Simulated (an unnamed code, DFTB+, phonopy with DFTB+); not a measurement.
**CaPb3 (Pm-3m): a ladder of cost for phonons**

What does a cheap method lose on the vibrations of CaPb3 (Pm-3m)?

Method: DFT PBEsol, scalar-relativistic, plane waves, PAW (first level), in the unnamed code.

The database entry behind the starting cell is an old determination (1935), so it need not match the best structure at ambient conditions.

**1. Starting point**

It takes space group Pm-3m (No. 221, cubic). Conventional cell: a = 4.891 Å, b = 4.891 Å, c = 4.891 Å, α = 90.00°, β = 90.00°, γ = 90.00°. Nearest to Ca lie 12 Pb at 3.46 Å. Pb has 4 Ca at 3.46 Å and 8 Pb at 3.46 Å nearest. Farther neighbours are not listed.

**2. A first look**

A cheap run with smearing and empty bands tells whether the crystal has a gap, which sets the smearing width and the k meshes later on.

Input file input.yaml:

```yaml
crystal:
  lattice:
    - [4.891, 0.0, 0.0]
    - [0.0, 4.891, 0.0]
    - [0.0, 0.0, 4.891]
  atoms:
    - { symbol: Ca, position: [0.0, 0.0, 0.0] }
    - { symbol: Pb, position: [0.0, 0.5, 0.5] }
    - { symbol: Pb, position: [0.5, 0.0, 0.5] }
    - { symbol: Pb, position: [0.5, 0.5, 0.0] }
kpoints:
  mp_grid: { grid: [4, 4, 4] }
hamiltonian:
  xc: pbesol
scf:
  occupations: { method: gaussian, width: 0.1 }
output:
  forces: true
  stress: true
  eigenvalues: true
```

Run with:

```
$ dft run input.yaml --threads 2 --pin off --max-ram 5120MiB --backend cpu --events-out ev --progress --plain --runs-dir out
```

Numbers of over 12 decimals in the logs are rounded to 6 here.

Log:

```text
Engine: dft, x86_64-unknown-linux-gnu
Pseudopotentials: kind: paw
Pseudopotential: Ca, paw, valence charge 10, recommended cutoff 420 eV (normal), Ca.paw
Pseudopotential: Pb, paw, valence charge 14, recommended cutoff 420 eV (normal), Pb.paw
Functional definition: PBEsol
  exchange = pbesol_x
  correlation = pbesol_c
Crystal: 4 atoms, lattice volume = 117.002 Å³
Basis set: ecut = 420 eV, 2301 PW (Γ), exchange–correlation on 72×72×72 points (8 copies of the dense FFT grid, shifted against one another)
Bands: 32, of which v1, the nominal top of the filled ones, is band 26 counted from 1 (25 counted from 0)
Symmetry: 48 space group operations
Space group: Pm-3m (ITA 221), of the structure as read, at distance tolerance 4.9e-5 Å
k-points: 10 of 64
Non-local potential: Ca, projectors of the file, l = 0: 3, l = 1: 2, l = 2: 2
Non-local potential: Pb, projectors of the file, l = 0: 2, l = 1: 2, l = 2: 2, l = 3: 2
[...]
Σ components = -37059.896406   (vs F -37059.896406, Δ=0.00e0)
--- Forces (eV/Å), atoms counted from 1 ---
  atom   1  Ca    -0.00000000    -0.00000000    -0.00000000
  atom   2  Pb     0.00000000     0.00000000     0.00000000
  atom   3  Pb    -0.00000000    -0.00000000     0.00000000
  atom   4  Pb     0.00000000    -0.00000000     0.00000000
  max |Σ_I F_I| component: 3.22e-29 eV/Å
--- Stress (GPa, compression-positive) ---
       -0.105947       0.000000       0.000000
       -0.000000      -0.105947      -0.000000
        0.000000      -0.000000      -0.105947
  P = ⅓ Tr σ = -0.1059 GPa (-1.059 kbar)
--- Band table (eV; the first three rows and the last of 10) ---
  k-point 0: bands = [... 22 lower, 7.7963, 7.7963, 7.7963, 12.2026, 12.5650, 12.5650, 12.5650, 12.8561, ... 2 higher]
  k-point 1: bands = [... 22 lower, 8.1159, 8.1159, 8.7393, 10.5101, 11.2818, 11.2818, 12.6471, 13.0789, ... 2 higher]
  k-point 2: bands = [... 22 lower, 8.5755, 8.5755, 9.6366, 9.8186, 10.4849, 10.4849, 11.4232, 13.1054, ... 2 higher]
  k-point 9: bands = [... 22 lower, 6.0860, 7.1695, 7.1695, 7.1695, 11.6704, 13.7613, 13.7613, 13.9813, ... 2 higher]
[key lines of the parts left out:]
SCF converged after 6 iterations
Free energy (F): -37059.896406 eV
Fermi energy:    10.245605 eV
```

Wall time 1.3 s (2 threads of AMD EPYC 7R43, shared host); peak memory 0.43 GiB.

Numbers from this step:

* pressure: -0.1059 GPa
* volume per atom: 29.25 Å³
* gap on the k-mesh: 0 eV

No gap opens on this mesh, so smearing is kept; the start stands at -0.11 GPa.

**3. Relaxation**

Harmonic phonons need atoms free of forces, and the cell at zero pressure is wanted, so the reference level first brings cell and atoms to rest.

Edit input.yaml of step 2 so:

```diff
@@ -11,3 +11,3 @@
 kpoints:
-  mp_grid: { grid: [4, 4, 4] }
+  mp_grid: { grid: [8, 8, 8] }
 hamiltonian:
@@ -20 +20,6 @@
   eigenvalues: true
+relax:
+  adjacent_minimum: "off"
+  f_tol: 0.005
+  max_steps: 80
+  cell: { stress_tol: 0.05 }
```

Log:

```text
[...]
Crystal: 4 atoms, lattice volume = 117.002 Å³
Basis set: ecut = 420 eV, 2301 PW (Γ), exchange–correlation on 72×72×72 points (8 copies of the dense FFT grid, shifted against one another)
Bands: 32, of which v1, the nominal top of the filled ones, is band 26 counted from 1 (25 counted from 0)
Symmetry: 48 space group operations
[...]
k-points: 35 of 512
[...]
SCF iter   1: F=—  HF=-37060.015289 eV  |F-HF|=—  |Δ(HF+E_count)|=         —  Δρ=2.97e-3  dr2=1.90e-2  ethr=1.77e-3  ⟨swp⟩=10.1  Hψ=6198  notcnv=0
[...]
SCF iter   7: F=-37060.009771 eV  HF=-37060.009771 eV  |F-HF|=3.17e-9  |Δ(HF+E_count)|=   5.45e-9  Δρ=2.73e-6  dr2=9.67e-9  ethr=1.92e-10  ⟨swp⟩=9.5  Hψ=4763  notcnv=0
SCF 1 converged in 7 iterations: F = -37060.009771 eV  dr2 = 9.67e-9
[...]
relax step   1: F+E_penalty+E_count = -37060.00977069 eV  Δ(F+E_penalty+E_count) = +0.000e0 eV  max|allowed force component| = 1.067e-28 eV/Å  Δτ_max = 0.0000 Å  P = -0.683 GPa  Ω = 117.002 Å³  (7 SCF iters, dr2 threshold 1.00e-7 eV, accepted)
[...]
relax step   2: F+E_penalty+E_count = -37060.01400024 eV  Δ(F+E_penalty+E_count) = -4.230e-3 eV  max|allowed force component| = 1.874e-28 eV/Å  Δτ_max = 0.0000 Å  P = +0.076 GPa  Ω = 114.913 Å³  energy of the carried Pulay correction = +2.000e-4 eV  (5 SCF iters, dr2 threshold 4.00e-7 eV, accepted)
[...]
relax step   4: F+E_penalty+E_count = -37060.01384547 eV  Δ(F+E_penalty+E_count) = +1.830e-4 eV  max|allowed force component| = 3.244e-29 eV/Å  Δτ_max = 0.0000 Å  P = -0.002 GPa  Ω = 115.120 Å³  stress off target by 2.29e-3 GPa  SCF on the basis re-selected at this cell (its energy is not comparable with the rows above)  (5 SCF iters)
basis re-selected at this cell: Δ(F+E_penalty+E_count) = +1.830e-4 eV, ΔP = -0.000 GPa vs the last step (what re-selecting the basis moved, of the pressure what is left beyond the Pulay correction that the steps carried, after the strain that the cell walked since its last selection, with what the two solves' SCF thresholds leave and, on support functions, any second-order correction that the steps lacked; it is no m [...]
SCF converged after 5 iterations
Free energy (F): -37060.013845 eV
[...]
Internal energy: -37060.005811 eV  (E = F + TS)
E sigma→0 (E₀):  -37060.009828 eV
Entropy (-TS):   -0.008035 eV (-2.009 meV/atom)
Fermi energy:    10.637849 eV
[...]
--- Stress (GPa, compression-positive) ---
       -0.002288      -0.000000      -0.000000
       -0.000000      -0.002288      -0.000000
       -0.000000      -0.000000      -0.002288
  P = ⅓ Tr σ = -0.0023 GPa (-0.023 kbar)
--- Band table (eV; the first three rows and the last of 35) ---
  k-point 0: bands = [... 22 lower, 7.9708, 7.9708, 7.9708, 12.4668, 12.8197, 12.8197, 12.8197, 13.1272, ... 2 higher]
  k-point 1: bands = [... 22 lower, 8.0573, 8.0573, 8.2880, 11.7312, 12.2158, 12.2158, 12.7768, 13.1672, ... 2 higher]
  k-point 2: bands = [... 22 lower, 8.2945, 8.2945, 8.9614, 10.7342, 11.5180, 11.5180, 12.9145, 13.3378, ... 2 higher]
  k-point 34: bands = [... 22 lower, 6.2063, 7.3498, 7.3498, 7.3498, 11.9508, 14.0371, 14.0371, 14.2726, ... 2 higher]
--- Relaxed structure (3 steps of the walk, 3 accepted, 1 SCFs on fresh bases) ---
  F+E_penalty+E_count = -37060.01384547 eV   max|allowed force component| = 3.244e-29 eV/Å   (the final SCF, on the basis selected at the relaxed cell)
  cell:  # Å, volume = 115.1198 Å³
    - [4.864632, 0, 0]
    - [0, 4.864632, 0]
    - [0, 0, 4.864632]
  atoms:
    - { symbol: Ca, position: [0, 0, 0] }
    - { symbol: Pb, position: [0, 0.5, 0.5] }
    - { symbol: Pb, position: [0.5, 0, 0.5] }
    - { symbol: Pb, position: [0.5, 0.5, 0] }
```

Run time: 14 s. Hardware: 2 threads; peak memory 0.48 GiB; 27 s of CPU time.

The steps of the relaxation:

| step | energy less that of the first step (eV) | largest force component (eV/Å) | pressure (GPa) | volume (Å³) |
| --- | --- | --- | --- | --- |
| 1 | 0.0000 | 0.0000 | -0.68 | 117.00 |
| 2 | -0.0042 | 0.0000 | 0.08 | 114.91 |
| 3 | -0.0043 | 0.0000 | 0.00 | 115.12 |
| 4* | -0.0041 | 0.0000 | 0.00 | 115.12 |

Relaxation steps marked * repeat the geometry before them on a plane-wave basis chosen anew for their cell, so energy and pressure can jump there.

Forces are held to the 48 operations that the run works with; a distortion that breaks them can't arise in this run.

| conventional cell, symmetrised | before | after | change |
| --- | --- | --- | --- |
| a (Å) | 4.891 | 4.865 | -0.5 % |
| b (Å) | 4.891 | 4.865 | -0.5 % |
| c (Å) | 4.891 | 4.865 | -0.5 % |
| volume (Å³/atom) | 29.25 | 28.78 | -1.6 % |

The relaxed structure:

```xyz
4
Lattice="4.8646 0.0000 0.0000 0.0000 4.8646 0.0000 0.0000 0.0000 4.8646" Properties=species:S:1:pos:R:3 pbc="T T T"
Ca    0.0000    0.0000    0.0000
Pb    0.0000    2.4323    2.4323
Pb    2.4323    0.0000    2.4323
Pb    2.4323    2.4323    0.0000
```

Numbers from this step:

| Item | Value |
| --- | --- |
| pressure | -0.002288 GPa |
| volume per atom | 28.78 Å³ |

**4. Tight relaxation**

Linear response wants forces and stress near zero, so the relaxation is tightened. Mesh or smearing change with it, which can move the cell a little.

input.yaml, the sections that differ from step 3:

```yaml
crystal:
  lattice:
    - [4.8646321364, 0.0, 0.0]
    - [0.0, 4.8646321364, 0.0]
    - [0.0, 0.0, 4.8646321364]
  atoms:
    - { symbol: Ca, position: [0.0, 0.0, 0.0] }
    - { symbol: Pb, position: [0.0, 0.5, 0.5] }
    - { symbol: Pb, position: [0.5, 0.0, 0.5] }
    - { symbol: Pb, position: [0.5, 0.5, 0.0] }
scf:
  occupations: { method: methfessel_paxton, width: 0.15 }
relax:
  adjacent_minimum: "off"
  f_tol: 0.001
  max_steps: 60
  cell: { stress_tol: 0.01 }
# kpoints, hamiltonian, output: as in step 3
```

Log:

```text
[...]
Crystal: 4 atoms, lattice volume = 115.120 Å³
Basis set: ecut = 420 eV, 2301 PW (Γ), exchange–correlation on 72×72×72 points (8 copies of the dense FFT grid, shifted against one another)
Bands: 32, of which v1, the nominal top of the filled ones, is band 26 counted from 1 (25 counted from 0)
Symmetry: 48 space group operations
[...]
k-points: 35 of 512
[...]
SCF iter   1: F=—  HF=-37060.016258 eV  |F-HF|=—  |Δ(HF+E_count)|=         —  Δρ=3.06e-3  dr2=2.00e-2  ethr=1.77e-3  ⟨swp⟩=9.7  Hψ=6050  notcnv=0
[...]
SCF iter   7: F=-37060.010223 eV  HF=-37060.010223 eV  |F-HF|=3.34e-9  |Δ(HF+E_count)|=   8.62e-9  S|Δr|=    0.00e0  Δρ=2.81e-6  dr2=1.02e-8  ethr=1.92e-10  ⟨swp⟩=9.3  Hψ=4868  notcnv=0
SCF 1 converged in 7 iterations: F = -37060.010223 eV  dr2 = 1.02e-8
[...]
relax step   1: F+E_penalty+E_count = -37060.01022260 eV  Δ(F+E_penalty+E_count) = +0.000e0 eV  max|allowed force component| = 1.145e-28 eV/Å  Δτ_max = 0.0000 Å  P = -0.004 GPa  Ω = 115.120 Å³  (7 SCF iters, dr2 threshold 1.00e-7 eV, accepted)
[...]
eigensolver tolerance schedule: the retry pair's looser diagonalisation over-reported the residual by 5367.47 of it (diagonalisation noise at 0.23 of the residual, at the tolerance the schedule requests for it); recorded, not acted on — ethr = c·dr2/N_el stays at c = 1.0e-1
[...]
SCF 2 converged in 5 iterations: F = -37060.010223 eV  dr2 = 2.55e-13
relax step   2: F+E_penalty+E_count = -37060.01022260 eV  Δ(F+E_penalty+E_count) = -2.023e-9 eV  max|allowed force component| = 1.139e-28 eV/Å  Δτ_max = 0.0000 Å  P = -0.004 GPa  Ω = 115.120 Å³  stress off target by 4.21e-3 GPa  SCF on the basis re-selected at this cell (its energy is not comparable with the rows above)  (5 SCF iters)
basis re-selected at this cell: Δ(F+E_penalty+E_count) = -2.023e-9 eV, ΔP = -0.000 GPa vs the last step (what re-selecting the basis moved, of the pressure what is left beyond the Pulay correction that the steps carried, after the strain that the cell walked since its last selection, with what the two solves' SCF thresholds leave and, on support functions, any second-order correction that the steps lacked; it is no m [...]
SCF converged after 5 iterations
Stability not checked: this state was not tested for a lower state beside it, because cold or Methfessel-Paxton smearing, or corrected tetrahedra, fill the levels in a way that the test cannot read (fill_not_monotonic; see scf.lower_state_search)
Free energy (F): -37060.010223 eV
[...]
Internal energy: -37060.010126 eV  (E = F + TS)
E sigma→0 (E₀):  -37060.010198 eV
Entropy (-TS):   -0.000097 eV (-0.024 meV/atom)
Fermi energy:    10.644431 eV
[...]
--- Stress (GPa, compression-positive) ---
       -0.004214      -0.000000       0.000000
       -0.000000      -0.004214       0.000000
        0.000000       0.000000      -0.004214
  P = ⅓ Tr σ = -0.0042 GPa (-0.042 kbar)
--- Band table (eV; the first three rows and the last of 35) ---
  k-point 0: bands = [... 22 lower, 7.9706, 7.9706, 7.9706, 12.4667, 12.8199, 12.8199, 12.8199, 13.1277, ... 2 higher]
  k-point 1: bands = [... 22 lower, 8.0571, 8.0571, 8.2879, 11.7315, 12.2160, 12.2160, 12.7768, 13.1676, ... 2 higher]
  k-point 2: bands = [... 22 lower, 8.2944, 8.2944, 8.9614, 10.7345, 11.5182, 11.5182, 12.9146, 13.3382, ... 2 higher]
  k-point 34: bands = [... 22 lower, 6.2054, 7.3500, 7.3500, 7.3500, 11.9512, 14.0377, 14.0377, 14.2730, ... 2 higher]
--- Relaxed structure (1 steps of the walk, 1 accepted, 1 SCFs on fresh bases) ---
[...]
cell:  # Å, volume = 115.1198 Å³
    - [4.8646321364, 0.0, 0.0]
    - [0.0, 4.8646321364, 0.0]
    - [0.0, 0.0, 4.8646321364]
  atoms:
    - { symbol: Ca, position: [0.0, 0.0, 0.0] }
    - { symbol: Pb, position: [0.0, 0.5, 0.5] }
    - { symbol: Pb, position: [0.5, 0.0, 0.5] }
    - { symbol: Pb, position: [0.5, 0.5, 0.0] }
```

Run time: 7.9 s. Hardware: 2 threads; peak memory 0.46 GiB.

Little changed from the start: no atom moved by 0.005 Å and no cell edge by 0.1 %.

Worked out from the results:

| Item | Value |
| --- | --- |
| pressure | -0.004214 GPa |

The pressure is down to 0.004 GPa, small enough for phonons.

**5. Linear response in the unnamed code**

Linear response needs no supercell and no finite shift, so it serves as the reference.

input.yaml, the sections that differ from step 4:

```yaml
output:
  eigenvalues: true
phonons:
  method: dfpt
  qmesh: [2, 2, 2]
  temperatures: { t_max: 1000, t_step: 50 }
  qpath:
    path:
      - [[0.0, 0.0, 0.0], [0.0, 0.5, 0.0], [0.5, 0.5, 0.0], [0.0, 0.0, 0.0], [0.5, 0.5, 0.5], [0.0, 0.5, 0.0]]
      - [[0.5, 0.5, 0.5], [0.5, 0.5, 0.0]]
    npoints: 12
# crystal, kpoints, hamiltonian, scf: as in step 4
# relax: removed
```

Log:

```text
[...]
Crystal: 4 atoms, lattice volume = 115.120 Å³
Basis set: ecut = 420 eV, 2301 PW (Γ), exchange–correlation on 72×72×72 points (8 copies of the dense FFT grid, shifted against one another)
Bands: 32, of which v1, the nominal top of the filled ones, is band 26 counted from 1 (25 counted from 0)
Symmetry: 48 space group operations
k-points: 35 of 512
[...]
SCF iter   1: F=—  HF=-37060.016274 eV  |F-HF|=—  |Δ(HF+E_count)|=         —  Δρ=3.06e-3  dr2=2.00e-2  ethr=1.77e-3  ⟨swp⟩=9.7  Hψ=6050  notcnv=0
[...]
SCF iter  10: F=-37060.010223 eV  HF=-37060.010223 eV  |F-HF|=7.28e-12  |Δ(HF+E_count)|=  2.18e-11  S|Δr|=    0.00e0  Δρ=3.78e-8  dr2=1.19e-12  ethr=1.00e-12  ⟨swp⟩=10.9  Hψ=6124  notcnv=0
SCF 1 converged in 10 iterations: F = -37060.010223 eV  dr2 = 1.19e-12
[...]
SCF iter   3: F=-37060.010223 eV  HF=-37060.010223 eV  |F-HF|=7.28e-12  |Δ(HF+E_count)|=  7.28e-12  S|Δr|=    0.00e0  Δρ=4.20e-8  dr2=2.46e-12  ethr=1.00e-12  ⟨swp⟩=1.0  Hψ=2380  notcnv=0
SCF 2 converged in 3 iterations: F = -37060.010223 eV  dr2 = 2.46e-12
phonons: the bands overlap, so this run is a metal and interpolates without the dipole-dipole term. If the crystal is really an insulator or semiconductor, its LO-TO splitting is missing
NSCF: frozen V_eff on 35 k-points
[...]
DFPT response loops at q = (0, 0, 0) (fractional): preconditioner auto → Kerker (q_TF=auto, 2.390 Å⁻¹) (partly filled bands, converged f_vac=0.000); β = 1.00, the filter's whole step (`scf.mixing.beta` (0.50) is not read by the response loops under this deck's `scf.mixing.preconditioner`; to damp them name `kerker` or `kerker_dos`, under which they read `scf.mixing.beta`, and type it under 1.00, their step now; both keys bind the ground state too); Broyden in place of MSR1
[...]
SCF converged after 10 iterations
[...]
Free energy (F): -37060.010223 eV
[...]
Internal energy: -37060.010126 eV  (E = F + TS)
E sigma→0 (E₀):  -37060.010198 eV
Entropy (-TS):   -0.000097 eV (-0.024 meV/atom)
Fermi energy:    10.644431 eV
[...]
--- Band table (eV; the first three rows and the last of 35) ---
  k-point 0: bands = [... 22 lower, 7.9706, 7.9706, 7.9706, 12.4667, 12.8199, 12.8199, 12.8199, 13.1277, ... 2 higher]
  k-point 1: bands = [... 22 lower, 8.0571, 8.0571, 8.2879, 11.7315, 12.2160, 12.2160, 12.7768, 13.1676, ... 2 higher]
  k-point 2: bands = [... 22 lower, 8.2944, 8.2944, 8.9614, 10.7345, 11.5182, 11.5182, 12.9146, 13.3382, ... 2 higher]
  k-point 34: bands = [... 22 lower, 6.2054, 7.3500, 7.3500, 7.3500, 11.9512, 14.0377, 14.0377, 14.2730, ... 2 higher]
--- Phonons (Γ-DFPT): 3 representative perturbations + reference (Σ response iterations 9) ---
  ASR residual: 7.295e-5 → 0.000e0 eV/Å²; symmetrization residual: 1.062e-5 eV/Å²
  ASR residual per site (eV/Å²): 7.06e-5 7.29e-5 7.29e-5 7.29e-5
  Γ frequencies (cm⁻¹): 0.00 0.00 0.00 24.82 24.82 24.82 55.11 55.11 55.11 153.09 153.09 153.09
--- Phonons (arbitrary-q DFPT): 4 irreducible q on the 2×2×2 mesh ---
  q = [0.0000, 0.0000, 0.0000] (star 1, of the zone-centre solve; hermiticity 7.00e-6, symmetrization 4.88e-12): -0.00 0.00 0.00 24.82 24.82 24.82 55.11 55.11 55.11 153.09 153.09 153.09
  q = [0.0000, 0.0000, -0.5000] (star 3, 7 solved perturbations in 775 linear systems a pass and spin channel, the states on 125 of 512 k-point pairs; hermiticity 7.28e-6, symmetrization 9.66e-12): 43.92 43.92 50.66 50.66 70.00 70.88 70.92 70.92 72.27 118.80 141.70 141.70
[...]
sum rule: each row above includes the acoustic sum rule's correction from the zone centre's row sums; it moved no ω² by more than (0.69 cm⁻¹)²
  mesh force constants: q→R imaginary residual 1.81e-17; ASR residual 7.295e-5 → 0.000e0 eV/Å²; symmetrization residual 1.776e-15 eV/Å²
  interpolated dispersion: 74 rows × 12 modes
  density of states and harmonic sums: on the 14×14×14 q-mesh, interpolated from the force constants of a 2×2×2 supercell (no non-analytic term)
  largest difference from the sums on the solved wave vectors: F 9.43e-2 eV, S 1.27e-4 and C_V 3.22e-5 eV/K
  zero-point energy: 0.057645 eV/cell   skipped modes (ω ≤ 0): 3   left out of the sums: 9.11e-5 of the cell's modes: C_V's classical limit lies that fraction below 3 k_B per atom; for a crystal, a wire or a layer, F and S can be off by more, and a phonons.interpolated_qmesh denser along its periods is the remedy for the sampling
```

Elapsed: 6.7 min, on 2 threads; peak memory 1.5 GiB.

Numbers from this step:

- sum-rule residual before enforcement: 7.29e-5 eV/Å²
- lowest frequency on the path: 0 cm⁻¹
- share of modes beyond 3i cm⁻¹ on the dense interpolated mesh: 0
- mean frequency: 77.5 cm⁻¹
- Debye temperature (second moment): 161 K
- logarithmic mean frequency: 69.3 cm⁻¹
- highest optical zone-centre mode (no LO-TO term): 153.1 cm⁻¹
- lowest optical zone-centre mode: 24.82 cm⁻¹
- lowest mode on the q mesh (acoustic ones at the zone centre apart): 24.82 cm⁻¹
- zero-point energy per atom: 14.41 meV
- heat capacity at 300 K: 24.59 J/(mol atoms K)
- vibrational entropy at 300 K: 52.61 J/(mol atoms K)

Frequencies (cm⁻¹) at each irreducible wavevector; negative means imaginary. Frequencies by wavevector:

| q (fractions) | star | mode 1 | mode 2 | mode 3 | mode 4 | mode 10 | mode 11 | mode 12 |
| --- | --- | --- | --- | --- | --- | --- | --- | --- |
| 0 0 0 | 1 | 0 | 0 | 0 | 24.82 | 153.1 | 153.1 | 153.1 |
| 0 0 -0.5 | 3 | 43.92 | 43.92 | 50.66 | 50.66 | 118.8 | 141.7 | 141.7 |
| 0 -0.5 -0.5 | 3 | 43.6 | 47.92 | 54.42 | 54.42 | 130.4 | 142.1 | 142.1 |
| -0.5 -0.5 -0.5 | 1 | 36.98 | 36.98 | 44.62 | 44.62 | 155 | 155 | 155 |

No LO-TO term; unit eigenvectors of the mass-weighted matrix. Modes at Γ, with each element's share of the kinetic energy:

```csv
mode,frequency (cm⁻¹),symmetry,Ca %,Pb %
1,0.0,T1u,6,94
2,0.0,T1u,6,94
3,0.0,T1u,6,94
4,24.8,T1u,6,94
5,24.8,T1u,6,94
6,24.8,T1u,6,94
7,55.1,T2u,0,100
8,55.1,T2u,0,100
9,55.1,T2u,0,100
10,153.1,T1u,88,12
11,153.1,T1u,88,12
12,153.1,T1u,88,12
```

Displacements in mode 4 (24.8 cm⁻¹), the largest set to 1:
```
Ca1 -0.01 -0.57 -0.69
Pb2  0.01 -0.36 -0.43
Pb3 -0.01  0.84 -0.43
Pb4 -0.01 -0.36  1.00
```

Displacements in mode 11 (153.1 cm⁻¹), the largest set to 1:
```
Ca1  0.00  0.35  1.00
Pb2  0.00 -0.04 -0.11
Pb3  0.00  0.01 -0.11
Pb4  0.00 -0.04  0.03
```

The lowest mode on the 2×2×2 mesh, acoustic ones at Γ apart, lies at 25 cm⁻¹.

(Part 1 of 2 ends here.)

[Host names and launcher messages were left out of these logs when they were recorded.]

[Logs are printed without paths, hosts, clocks, repeated set-up lines and the standing remarks that a program may print on its own settings, such as how far it seeks lower states.]

[Hosts, paths, dates, database ids (printed as entryN), source tags and the programs' standing remarks are cut or masked in the printed files.]
